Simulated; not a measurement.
## Charge state +1 of Te_O in SrO (Fm-3m)

How does the lattice of SrO (Fm-3m) respond to Te_O at charge +1, and which states lie at the filling edge? The model is a cell of 24 host atoms with 1 O taken out and 1 Te put in.

Main program and level: unnamed code; plane-wave PAW DFT, r2SCAN; relaxation and single points of a defect supercell at fixed charge in a uniform background.

## (1) The structure

The cell holds 24 atoms: 12 Sr, 11 O and 1 Te. Its edges and angles: a = 7.298 Å, b = 7.298 Å, c = 10.947 Å, α = 60.0°, β = 60.0°, γ = 60.0°. It derives from SrO (space group Fm-3m). Nearest the centre at fractional (0.500, 0.500, 0.667): Te24 at 0.00 Å, Sr15 at 2.58 Å, Sr11 at 2.58 Å, Sr21 at 2.58 Å, Sr5 at 2.58 Å, Sr17 at 2.58 Å, Sr9 at 2.58 Å, O14 at 3.65 Å. The cell carries charge +1.

Known beforehand: the electronic dielectric constant, 3.86, and the static one, 21.43, computed on the host (DFPT, PBEsol, on the r2SCAN cell), and a cell off the functional's own equilibrium shifts the ionic part.

The cell's shortest repeat is 7.3 Å.

The total moment is held at 1 μB.

## (2) Relaxing the atoms, r2SCAN

Random displacements of about 0.03 Å break the site symmetry at the start, so that the relaxation can reach a distorted minimum if there is one. Forces are taken at one point at (¼, ¼, ¼). The cell holds 1 electron fewer than the neutral one, with a uniform background that keeps it neutral on the whole. The electron count is odd, so at least one spin is unpaired; this run locks the moment at 1 μB.

Contents of qp1_M1.relax/input.yaml:

```yaml
crystal:
  lattice:
    - [0.0, 5.16027195, 5.16027195]
    - [5.16027195, 0.0, 5.16027195]
    - [7.74040792, 7.74040792, 0.0]
  atoms:
    - { symbol: Sr, position: [0.25, 0.25, 0.16666667] }
    - { symbol: O, position: [0.0, 0.0, 0.0] }
    - { symbol: Sr, position: [0.25, 0.25, 0.5] }
    - { symbol: O, position: [0.0, 0.0, 0.33333333] }
    - { symbol: Sr, position: [0.25, 0.25, 0.83333333] }
    - { symbol: O, position: [0.0, 0.0, 0.66666667] }
    - { symbol: Sr, position: [0.25, 0.75, 0.16666667] }
    - { symbol: O, position: [0.0, 0.5, 0.0] }
    - { symbol: Sr, position: [0.25, 0.75, 0.5] }
    - { symbol: O, position: [0.0, 0.5, 0.33333333] }
    - { symbol: Sr, position: [0.25, 0.75, 0.83333333] }
    - { symbol: O, position: [0.0, 0.5, 0.66666667] }
    - { symbol: Sr, position: [0.75, 0.25, 0.16666667] }
    - { symbol: O, position: [0.5, 0.0, 0.0] }
    - { symbol: Sr, position: [0.75, 0.25, 0.5] }
    - { symbol: O, position: [0.5, 0.0, 0.33333333] }
    - { symbol: Sr, position: [0.75, 0.25, 0.83333333] }
    - { symbol: O, position: [0.5, 0.0, 0.66666667] }
    - { symbol: Sr, position: [0.75, 0.75, 0.16666667] }
    - { symbol: O, position: [0.5, 0.5, 0.0] }
    - { symbol: Sr, position: [0.75, 0.75, 0.5] }
    - { symbol: O, position: [0.5, 0.5, 0.33333333] }
    - { symbol: Sr, position: [0.75, 0.75, 0.83333333] }
    - { symbol: Te, position: [0.5, 0.5, 0.66666667] }
  host:
    repeats: [2, 2, 3]
    atoms:
      - { symbol: Sr, position: [0.5, 0.5, 0.5] }
      - { symbol: O, position: [0.0, 0.0, 0.0] }
total_charge: 1
basis:
  ecutwfc: 500
  xc_grid: 2
hamiltonian:
  xc: r2scan
  pseudopotentials: { kind: paw, paw: { folder: soft_1 } }
kpoints:
  mp_grid: { grid: [1, 1, 1], shift: [0.25, 0.25, 0.25] }
magnetization:
  spin_polarized: true
  initial_magnetization: 1
  spin_locking: { lock_magnetization: hard }
scf:
  occupations: { method: fixed }
  max_iter: 100
output:
  forces: true
  charged_corrections:
    epsilon: 3.86
    static_epsilon: 21.43
    defect_position: [0.5, 0.5, 0.666667]
relax:
  f_tol: 0.01
  max_steps: 80
  random_displacement: { amplitude: 0.03, seed: 3784 }
checkpoint:
  write: "../qp1_M1.relax.run"
  compress: false
  write_wavefunctions: true
  write_every: 100000
```

Started as:

```sh
> dft run input.yaml --threads 8 --pin off --max-ram 15073MiB --backend cpu --events-out ev --progress --plain --runs-dir out
```

Numbers of over 12 decimals in the logs are rounded to 6 here.

The program printed:

```text
[... repeated set-up lines and file paths are left out, and long positions are rounded to six places ...]
Warning: This run holds its total moment fixed (magnetization.spin_locking.lock_magnetization: hard) and mixes its density by anderson or broyden (scf.mixing.algorithm, typed or taken by auto). [...]
Engine: dft, aarch64-unknown-linux-gnu
Pseudopotentials: kind: paw
Pseudopotential: Sr, paw, valence charge 10, recommended cutoff 500 eV (meta_gga), soft_1/Sr.paw
Pseudopotential: O, paw, valence charge 6, recommended cutoff 500 eV (meta_gga), soft_1/O.paw
Pseudopotential: Te, paw, valence charge 16, recommended cutoff 500 eV (meta_gga), soft_1/Te.paw
Functional definition: r2SCAN
  parameter k0 = 0.174
  parameter k1 = 0.065
  parameter a1 = 4.9479
  exchange = r2scan_x(k0 = k0, k1 = k1, a1 = a1)
  correlation = r2scan_c
Crystal: 24 atoms, lattice volume = 412.229 Å³
Basis set: ecut = 500 eV, 10419 PW (Γ), exchange–correlation on 108×108×160 points (8 copies of the dense FFT grid, shifted against one another)
Bands: 125, of which v1, the nominal top of the filled ones, is band 101 counted from 1 (100 counted from 0)
Symmetry: 1 space group operations
k-points: 1
Non-local potential: Sr, projectors of the file, l = 0: 3, l = 1: 2, l = 2: 2
Non-local potential: O, projectors of the file, l = 0: 2, l = 1: 2, l = 2: 1
Non-local potential: Te, projectors of the file, l = 0: 2, l = 1: 2, l = 2: 2, l = 3: 1
PAW form: soft (Blöchl's): semilocal exchange-correlation on the pseudo side does not see the compensation charge
PAW frozen core: Sr, regenerated for the run's functional (the file was generated under x = pbe(κ = 0.804, μ = 0.219515), c = pbe(β = 0.066725))
PAW frozen core: O, regenerated for the run's functional (the file was generated under x = pbe(κ = 0.804, μ = 0.219515), c = pbe(β = 0.066725))
PAW frozen core: Te, regenerated for the run's functional (the file was generated under x = pbe(κ = 0.804, μ = 0.219515), c = pbe(β = 0.066725))
PAW one-centre angular grid: Sr, 302 points (default); XC on 160 Gauss nodes
PAW one-centre angular grid: O, 302 points (default); XC on 160 Gauss nodes
PAW one-centre angular grid: Te, 590 points (default); XC on 160 Gauss nodes
Initial density: superposition of atomic densities (chi_scale 0.1, normalization cell, long waves kept (reshape's long-wave potential 0.28 eV rms))
Starting moments: Σ|m| = 1 μB on 24 of 24 sites
Initial wavefunctions: pseudopotential atomic-orbital guess
Functional: x = r2scan, c = r2scan; τ floored in thin density (d = 2e-4 eV/Å³)
SCF iter   1: F=—  HF=-55953.627304 eV  |F-HF|=—  |Δ(HF+E_count)|=         —  Δρ=4.51e-2 (↑3.91e-2 ↓4.51e-2)  dr2=3.33e1  dr2_τ=2.97e-1  dr2_m=1.75e-1  M=1.000 μB ∫|m|=1.067 μB  β_m=1.20  ethr=3.10e-3  ⟨swp⟩=10.0  Hψ=1004  notcnv=0  defer=44
preconditioner: auto → Resta (q_TF=auto, 2.420 Å⁻¹)  ε∞=3.3  [insulator: Δε(μ)=0.089 eV  Ē_g=15.754 eV  n_scr=88 (ndim 8)  ℏωp=23.6 eV  f_vac=0.000  ε∞_Penn≈3.3]
spin=Collinear: Resta preconditioning applied to the charge; magnetization (m = ρ↑ − ρ↓) channel mixes plain (no charge-response kernel on spin).
SCF iter   2: F=—  HF=-55950.000798 eV  |F-HF|=—  |Δ(HF+E_count)|=    3.63e0  Δρ=1.71e-2 (↑1.66e-2 ↓1.71e-2)  dr2=6.63e0  dr2_τ=1.08e-1  dr2_m=3.81e-2  M=1.000 μB ∫|m|=1.175 μB  β_m=1.20  ethr=3.10e-3  ⟨swp⟩=5.5  Hψ=498  notcnv=0  defer=44  κ⁻¹=1.0e0(r=1)
SCF iter   3: F=—  HF=-55949.769586 eV  |F-HF|=—  |Δ(HF+E_count)|=   2.31e-1  Δρ=1.31e-2 (↑1.09e-2 ↓1.31e-2)  dr2=3.25e0  dr2_τ=2.02e-2  dr2_m=3.89e-2  M=1.000 μB ∫|m|=1.208 μB  β_m=1.20  ethr=3.10e-3  ⟨swp⟩=4.0  Hψ=281  notcnv=0  defer=44  κ⁻¹=4.2e-2(r=2)
SCF iter   4: F=—  HF=-55950.112126 eV  |F-HF|=—  |Δ(HF+E_count)|=   3.43e-1  Δρ=1.83e-2 (↑6.80e-3 ↓1.83e-2)  dr2=1.92e0  dr2_τ=5.21e-2  dr2_m=3.45e-1  M=1.000 μB ∫|m|=1.303 μB  β_m=1.20  ethr=1.61e-3  ⟨swp⟩=5.0  Hψ=348  notcnv=0  defer=45  κ⁻¹=4.1e-2(r=3)
SCF iter   5: F=—  HF=-55950.248317 eV  |F-HF|=—  |Δ(HF+E_count)|=   1.36e-1  Δρ=1.20e-2 (↑4.37e-3 ↓1.20e-2)  dr2=1.02e0  dr2_τ=1.60e-2  dr2_m=1.11e-1  M=1.000 μB ∫|m|=1.277 μB  β_m=1.20  ethr=9.58e-4  ⟨swp⟩=2.5  Hψ=276  notcnv=0  defer=45  κ⁻¹=6.8e-3(r=4)
SCF iter   6: F=—  HF=-55950.232804 eV  |F-HF|=—  |Δ(HF+E_count)|=   1.55e-2  Δρ=5.09e-3 (↑2.65e-3 ↓5.09e-3)  dr2=2.30e-1  dr2_τ=2.30e-3  dr2_m=1.78e-2  M=1.000 μB ∫|m|=1.235 μB  β_m=1.20  ethr=5.07e-4  ⟨swp⟩=2.5  Hψ=326  notcnv=0  defer=45  κ⁻¹=1.3e-3(r=5)
SCF iter   7: F=—  HF=-55950.231342 eV  |F-HF|=—  |Δ(HF+E_count)|=   1.46e-3  Δρ=2.71e-3 (↑1.78e-3 ↓2.71e-3)  dr2=7.23e-2  dr2_τ=1.06e-3  dr2_m=3.58e-3  M=1.000 μB ∫|m|=1.216 μB  β_m=1.20  ethr=1.14e-4  ⟨swp⟩=5.0  Hψ=265  notcnv=0  defer=45  κ⁻¹=1.2e-3(r=6)
SCF iter   8: F=—  HF=-55950.239247 eV  |F-HF|=—  |Δ(HF+E_count)|=   7.90e-3  Δρ=2.38e-3 (↑8.86e-4 ↓2.38e-3)  dr2=3.27e-2  dr2_τ=6.00e-4  dr2_m=4.31e-3  M=1.000 μB ∫|m|=1.207 μB  β_m=1.20  ethr=3.60e-5  ⟨swp⟩=5.0  Hψ=296  notcnv=0  defer=45  κ⁻¹=2.6e-4(r=7)
SCF iter   9: F=—  HF=-55950.239725 eV  |F-HF|=—  |Δ(HF+E_count)|=   4.79e-4  Δρ=1.14e-3 (↑6.11e-4 ↓1.14e-3)  dr2=9.76e-3  dr2_τ=2.10e-4  dr2_m=1.10e-3  M=1.000 μB ∫|m|=1.210 μB  β_m=1.20  ethr=1.63e-5  ⟨swp⟩=5.0  Hψ=377  notcnv=0  defer=45  κ⁻¹=1.8e-4(r=8)
SCF iter  10: F=—  HF=-55950.240458 eV  |F-HF|=—  |Δ(HF+E_count)|=   7.33e-4  Δρ=5.11e-4 (↑3.58e-4 ↓5.11e-4)  dr2=2.50e-3  dr2_τ=3.97e-5  dr2_m=1.61e-4  M=1.000 μB ∫|m|=1.208 μB  β_m=1.20  ethr=4.85e-6  ⟨swp⟩=3.0  Hψ=257  notcnv=0  defer=45  κ⁻¹=1.3e-4(r=8)
SCF iter  11: F=—  HF=-55950.240955 eV  |F-HF|=—  |Δ(HF+E_count)|=   4.97e-4  Δρ=3.73e-4 (↑1.36e-4 ↓3.73e-4)  dr2=7.85e-4  dr2_τ=1.49e-5  dr2_m=1.05e-4  M=1.000 μB ∫|m|=1.207 μB  β_m=1.20  ethr=1.25e-6  ⟨swp⟩=4.0  Hψ=339  notcnv=0  defer=45  κ⁻¹=4.6e-5(r=8)
SCF iter  12: F=—  HF=-55950.241377 eV  |F-HF|=—  |Δ(HF+E_count)|=   4.22e-4  Δρ=9.87e-5 (↑7.02e-5 ↓9.87e-5)  dr2=5.94e-5  dr2_τ=1.18e-6  dr2_m=3.29e-6  M=1.000 μB ∫|m|=1.208 μB  β_m=1.20  ethr=3.91e-7  ⟨swp⟩=2.0  Hψ=295  notcnv=0  defer=45  κ⁻¹=3.1e-5(r=8)
SCF iter  13: F=—  HF=-55950.241396 eV  |F-HF|=—  |Δ(HF+E_count)|=   1.94e-5  Δρ=4.59e-5 (↑3.97e-5 ↓4.59e-5)  dr2=1.46e-5  dr2_τ=3.47e-7  dr2_m=4.75e-7  M=1.000 μB ∫|m|=1.208 μB  β_m=1.20  ethr=2.96e-8  ⟨swp⟩=2.0  Hψ=347  notcnv=0  defer=45  κ⁻¹=1.7e-5(r=8)
SCF iter  14: F=—  HF=-55950.241403 eV  |F-HF|=—  |Δ(HF+E_count)|=   7.13e-6  Δρ=2.21e-5 (↑1.92e-5 ↓2.21e-5)  dr2=3.82e-6  dr2_τ=8.30e-8  dr2_m=7.16e-8  M=1.000 μB ∫|m|=1.208 μB  β_m=1.20  ethr=7.26e-9  ⟨swp⟩=2.0  Hψ=339  notcnv=0  defer=45  κ⁻¹=8.6e-6(r=8)
[...]
SCF iter   6: F=—  HF=-55955.725439 eV  |F-HF|=—  |Δ(HF+E_count)|=   1.96e-7  Δρ=5.00e-6 (↑4.17e-6 ↓5.00e-6)  dr2=2.63e-7  dr2_τ=5.01e-9  dr2_m=6.57e-9  M=1.000 μB ∫|m|=1.193 μB  β_m=1.20  ethr=4.45e-10  ⟨swp⟩=3.0  Hψ=409  notcnv=0  defer=45  κ⁻¹=7.6e-5(r=5)
SCF iter   7: F=—  HF=-55955.725439 eV  |F-HF|=—  |Δ(HF+E_count)|=   6.27e-8  Δρ=2.40e-6 (↑1.97e-6 ↓2.40e-6)  dr2=4.08e-8  dr2_τ=1.17e-9  dr2_m=2.71e-9  M=1.000 μB ∫|m|=1.193 μB  β_m=1.20  ethr=4.98e-11  ⟨swp⟩=4.5  Hψ=828  notcnv=0  κ⁻¹=2.4e-5(r=6)
SCF iter   8: F=-55955.725439 eV  HF=-55955.725439 eV  |F-HF|=4.18e-9  |Δ(HF+E_count)|=   1.23e-8  Δρ=1.36e-6 (↑1.31e-6 ↓1.36e-6)  dr2=1.39e-8  dr2_τ=2.84e-10  dr2_m=3.11e-10  M=1.000 μB ∫|m|=1.193 μB  ethr=2.03e-11  ⟨swp⟩=3.5  Hψ=618  notcnv=0
SCF 9 converged in 8 iterations: F = -55955.725439 eV  dr2 = 1.39e-8
relax step   9: F+E_penalty+E_count = -55955.72543878 eV  Δ(F+E_penalty+E_count) = -1.872e-4 eV  max|allowed force component| = 1.857e-3 eV/Å  Δτ_max = 0.0050 Å  (8 SCF iters, accepted)
NSCF: frozen V_eff on 1 k-points
the band table was solved once a step of the walk had ended and its energy, with any forces and stress, was formed, with the checks that follow a solve (1570 applications of the Hamiltonian). They found nothing against the state; [...]
iter 1 solved again at ethr=6.89e-12 eV; its pass at ethr=3.10e-3 eV (dr2=1.38e-8 eV) is discarded
SCF iter   1: F=—  HF=-55955.725439 eV  |F-HF|=—  |Δ(HF+E_count)|=         —  Δρ=1.36e-6 (↑1.31e-6 ↓1.36e-6)  dr2=1.39e-8  dr2_τ=2.85e-10  dr2_m=3.12e-10  M=1.000 μB ∫|m|=1.193 μB  β_m=1.20  ethr=6.89e-12  ⟨swp⟩=1.0  Hψ=696  notcnv=0
SCF iter   2: F=-55955.725439 eV  HF=-55955.725439 eV  |F-HF|=3.70e-9  |Δ(HF+E_count)|=   2.94e-9  Δρ=9.36e-7 (↑9.36e-7 ↓9.25e-7)  dr2=6.58e-9  dr2_τ=1.44e-10  dr2_m=7.50e-11  M=1.000 μB ∫|m|=1.193 μB  ethr=6.89e-12  ⟨swp⟩=3.0  Hψ=604  notcnv=0
SCF 10 converged in 2 iterations: F = -55955.725439 eV  dr2 = 6.58e-9
NSCF: frozen V_eff on 1 k-points
the band table was solved once a step of the walk had ended and its energy, with any forces and stress, was formed, with the checks that follow a solve (1121 applications of the Hamiltonian). They found nothing against the state; [...]
SCF converged after 2 iterations
Stability not checked: this state was not tested for a lower state beside it, because the mixer in use, unlike msr1, does not test its closes by its own steps (another_mixer; see scf.mixing.algorithm and scf.lower_state_search)
Magnetization: 1.0000 μB (101.0000 up, 100.0000 down)
Absolute magnetization: 1.1841 μB (∫|ρ↑−ρ↓|, with the PAW one-centre terms)
Spin contamination: 0.0060 ħ² per cell (⟨S²⟩ above its minimum at these occupations)
Per-site moments (μB) at R_I (Å): [(-0.000283716, 1.039366), (0.022957, 0.991690), (-0.00198996, 1.047725), [... 21 left out ...]
Free energy (F): -55955.725439 eV
Harris-Foulkes:  -55955.725439 eV  (|F-HF|=3.70e-9)
Internal energy: -55955.725439 eV  (E = F + TS)
E sigma→0 (E₀):  -55955.725439 eV
Fermi energy:    8.570578 (↑ 8.448294, ↓ 8.570578) eV
--- Per-component energies (eV) ---
  E_band       = -972.173221
  E_kinetic    = 4881.453514
  E_local      = -11605.467775  (includes V_loc(G=0)·N_el)
  E_nonlocal   = 3427.966516
  E_hartree    = 3437.216387
  E_xc         = -2896.956686
  E_vxc        = -3311.644836  (∫ρ·V_xc dr)
  E_paw        = -39050.574364  (= ΣΔE_a)
  E_vpaw       = -1427.232248  (= ΣTr[D̂ρ^β])
  E_aug_tail   = 0.003024  (compensation charges beyond the density's cutoff)
  E_vtau       = 188.315972  (kinetic-family band-sum trace: ∫τ·v_τ [+ j·A + Jᵃ·Aᵃ] dr)
  E_ewald      = -14147.547141
  E_core_change = -1.818913  (= ΣΔE_core)
  E_smearing   = -0.000000  (= −TS)
  E_closure    = -0.000000  (closes the sum)
  E_deformation_potential = 19.451032  (in the stress; not in F)
  Σ components = -55955.725439   (vs F -55955.725439, Δ=0.00e0)
--- Forces (eV/Å), atoms counted from 1 ---
  atom   1  Sr     0.00003019    -0.00017990     0.00015733
  atom   2  O     -0.00072422     0.00035260     0.00090717
  atom   3  Sr    -0.00010664     0.00022797     0.00064787
  atom   4  O      0.00003136     0.00098571    -0.00092477
  atom   5  Sr     0.00100952     0.00063069    -0.00130023
  atom   6  O      0.00047890    -0.00059998    -0.00019733
  atom   7  Sr     0.00078533    -0.00059603     0.00009286
  atom   8  O     -0.00053176     0.00097137     0.00007623
  atom   9  Sr     0.00087686    -0.00022024     0.00147197
  atom  10  O      0.00059665    -0.00042320    -0.00042406
  atom  11  Sr    -0.00067570    -0.00040500    -0.00106488
  atom  12  O     -0.00055707    -0.00055101    -0.00013581
  atom  13  Sr    -0.00072094     0.00083873    -0.00026561
  atom  14  O      0.00071720    -0.00040534     0.00000068
  atom  15  Sr     0.00009817     0.00079970     0.00188401
  atom  16  O     -0.00060493     0.00066446    -0.00027589
  atom  17  Sr    -0.00012336    -0.00039899    -0.00109766
  atom  18  O      0.00012266    -0.00021262     0.00032500
  atom  19  Sr     0.00049726     0.00044312    -0.00057123
  atom  20  O     -0.00083222    -0.00106183    -0.00060578
  atom  21  Sr    -0.00057225    -0.00053674     0.00099605
  atom  22  O     -0.00105762    -0.00099914    -0.00004182
  atom  23  Sr     0.00063360     0.00024560     0.00027362
  atom  24  Te     0.00148452     0.00130357     0.00030543
  max |Σ_I F_I| component: 8.73e-4 eV/Å
--- Charged-cell corrections in eV (Makov–Payne, q = +1.000 e, ε = 21.430) ---
  F (periodic)     = -55955.725439  (uncorrected; the corrections below are reported, never added to it)
  E_corr1          = +0.125821  (monopole, q²α_M/2εL)
  F Makov-Payne    = -55955.599618  (F + E_corr1; no measured alignment; for a localised charge, not one spread in a band: unchecked)
  no potential alignment in this run, which stands beside a crystal: run the host's input off dft write-host-input, and read the two finished runs by dft place-levels (neither reads a slab, a wire or a sheet, whose cell leaves a vacuum)
--- Band table (eV) ---
  k-point 0 ↑: bands = ["-27.3643", "-27.3301", "-27.2755", "-27.0978", [... 117 left out ...] "16.2750", "16.4799", "16.5095", "16.6681"]
  k-point 0 ↓: bands = ["-27.2554", "-27.2407", "-27.1902", "-27.0853", [... 117 left out ...] "16.2882", "16.5007", "16.5304", "16.6873"]
--- Relaxed structure (9 steps of the walk, 8 accepted, 0 SCFs on fresh bases) ---
  F+E_penalty+E_count = -55955.72543878 eV   max|allowed force component| = 1.857e-3 eV/Å
  atoms:
    - { symbol: Sr, position: [0.257469, 0.257903, 0.155900] }
    - { symbol: O, position: [-0.013748, -0.013266, 0.025147] }
    - { symbol: Sr, position: [0.247912, 0.248368, 0.506829] }
    - { symbol: O, position: [0.013535, 0.014009, 0.308566] }
    - { symbol: Sr, position: [0.221072, 0.221487, 0.861075] }
    - { symbol: O, position: [-3.077926780743507e-5, 0.000337, 0.666880] }
    - { symbol: Sr, position: [0.262813, 0.737454, 0.166890] }
    - { symbol: O, position: [-0.006674, 0.503676, 0.002805] }
    - { symbol: Sr, position: [0.231926, 0.778252, 0.473281] }
    - { symbol: O, position: [0.006543, 0.497032, 0.330950] }
    - { symbol: Sr, position: [0.222089, 0.768310, 0.860460] }
    - { symbol: O, position: [-0.000110, 0.500377, 0.666910] }
    - { symbol: Sr, position: [0.737007, 0.263283, 0.166883] }
    - { symbol: O, position: [0.503229, -0.006235, 0.002802] }
    - { symbol: Sr, position: [0.777793, 0.232367, 0.473286] }
    - { symbol: O, position: [0.496575, 0.006998, 0.330958] }
    - { symbol: Sr, position: [0.767875, 0.222523, 0.860449] }
    - { symbol: O, position: [0.499954, 0.000307, 0.666895] }
    - { symbol: Sr, position: [0.742386, 0.742840, 0.177844] }
    - { symbol: O, position: [0.501950, 0.502389, -0.001973] }
    - { symbol: Sr, position: [0.778736, 0.779201, 0.472718] }
    - { symbol: O, position: [0.497897, 0.498356, 0.335789] }
    - { symbol: Sr, position: [0.751930, 0.752339, 0.826961] }
    - { symbol: Te, position: [0.499890, 0.500340, 0.666851] }
```

It took 67 s on 8 threads of Arm Neoverse V1, shared host; peak memory 1.3 GiB.

Step by step:

| step | energy less that of the first step (eV) | largest force component (eV/Å) |
| --- | --- | --- |
| 1 | 0.0000 | 7.0494 |
| 2 | -4.4948 | 1.8750 |
| 3 | -5.2566 | 0.8066 |
| 4 | -5.4487 | 0.2853 |
| 5 | -5.4789 | 0.1130 |
| 6 | -5.4762 | 0.1366 |
| 7 | -5.4837 | 0.0229 |
| 8 | -5.4838 | 0.0180 |
| 9 | -5.4840 | 0.0019 |

Relaxation step 6 was tried and not accepted.

The atoms that moved most (Å, from the sites as typed, ahead of the random displacement, the mean shift of all atoms taken out):

| atom | dx | dy | dz | length |
| --- | --- | --- | --- | --- |
| Sr9 | -0.065 | -0.301 | 0.051 | 0.312 |
| Sr15 | -0.301 | -0.065 | 0.051 | 0.312 |
| Sr11 | 0.301 | 0.065 | -0.051 | 0.312 |
| Sr17 | 0.065 | 0.301 | -0.051 | 0.312 |
| Sr5 | 0.064 | 0.064 | -0.298 | 0.311 |
| Sr21 | -0.064 | -0.064 | 0.298 | 0.311 |
| O4 | -0.123 | -0.123 | 0.141 | 0.224 |
| O2 | 0.123 | 0.122 | -0.141 | 0.223 |

The relaxed structure:

```xyz
24
Lattice="0.0000 5.1603 5.1603 5.1603 0.0000 5.1603 7.7404 7.7404 0.0000" Properties=species:S:1:pos:R:3 pbc="T T T"
Sr    2.5376    2.5353    2.6595
O     0.1262    0.1237   -0.1394
Sr    5.2047    5.2024    2.5609
O     2.4607    2.4583    0.1421
Sr    7.8080    7.8059    2.2837
O     5.1637    5.1618    0.0016
Sr    5.0973    2.6480    5.1617
O     2.6208   -0.0127    2.5647
Sr    7.6794    4.8602    5.2128
O     5.1265    2.5955    2.5986
Sr   10.6250    7.8064    5.1107
O     7.7442    5.1616    2.5815
Sr    2.6504    5.0949    5.1618
O    -0.0105    2.6185    2.5646
Sr    4.8625    7.6771    5.2127
O     2.5979    5.1242    2.5986
Sr    7.8085   10.6227    5.1107
O     5.1636    7.7419    2.5815
Sr    5.2098    5.2075    7.6642
O     2.5772    2.5749    5.1827
Sr    7.6799    7.6775    8.0394
O     5.1708    5.1684    5.1409
Sr   10.2833   10.2812    7.7624
Te    7.7436    7.7413    5.1615
```

The largest force component ends at 0.0019 eV/Å, within the tolerance of 0.01 eV/Å. The energy fell by 5.48 eV, counted from the randomly displaced start.

Neighbours of Te24 at the end:

| atom | distance (Å) |
| --- | --- |
| Sr5 | 2.879 |
| Sr21 | 2.879 |
| Sr9 | 2.882 |
| Sr15 | 2.882 |
| Sr17 | 2.883 |
| Sr11 | 2.883 |
| O22 | 3.639 |
| O20 | 3.640 |
| O12 | 3.648 |
| O6 | 3.649 |
| O18 | 3.649 |
| O8 | 3.687 |
| O16 | 3.687 |
| O14 | 3.687 |
| O10 | 3.687 |

(Continued in part 2 of 2.)

[Logs are printed without paths, hosts, clocks, repeated set-up lines and the standing remarks that a program may print on its own settings, such as how far it seeks lower states.]

[Hosts, paths, dates, database ids (printed as entryN), source tags and the programs' standing remarks are cut or masked in the printed files.]

[A defect's name tells the site on which it was built; relaxed atoms can leave that site.]

[For some hosts the program warned that the k-mesh of the response run may be too coarse for force constants and the static dielectric constant; such warnings are not shown here.]
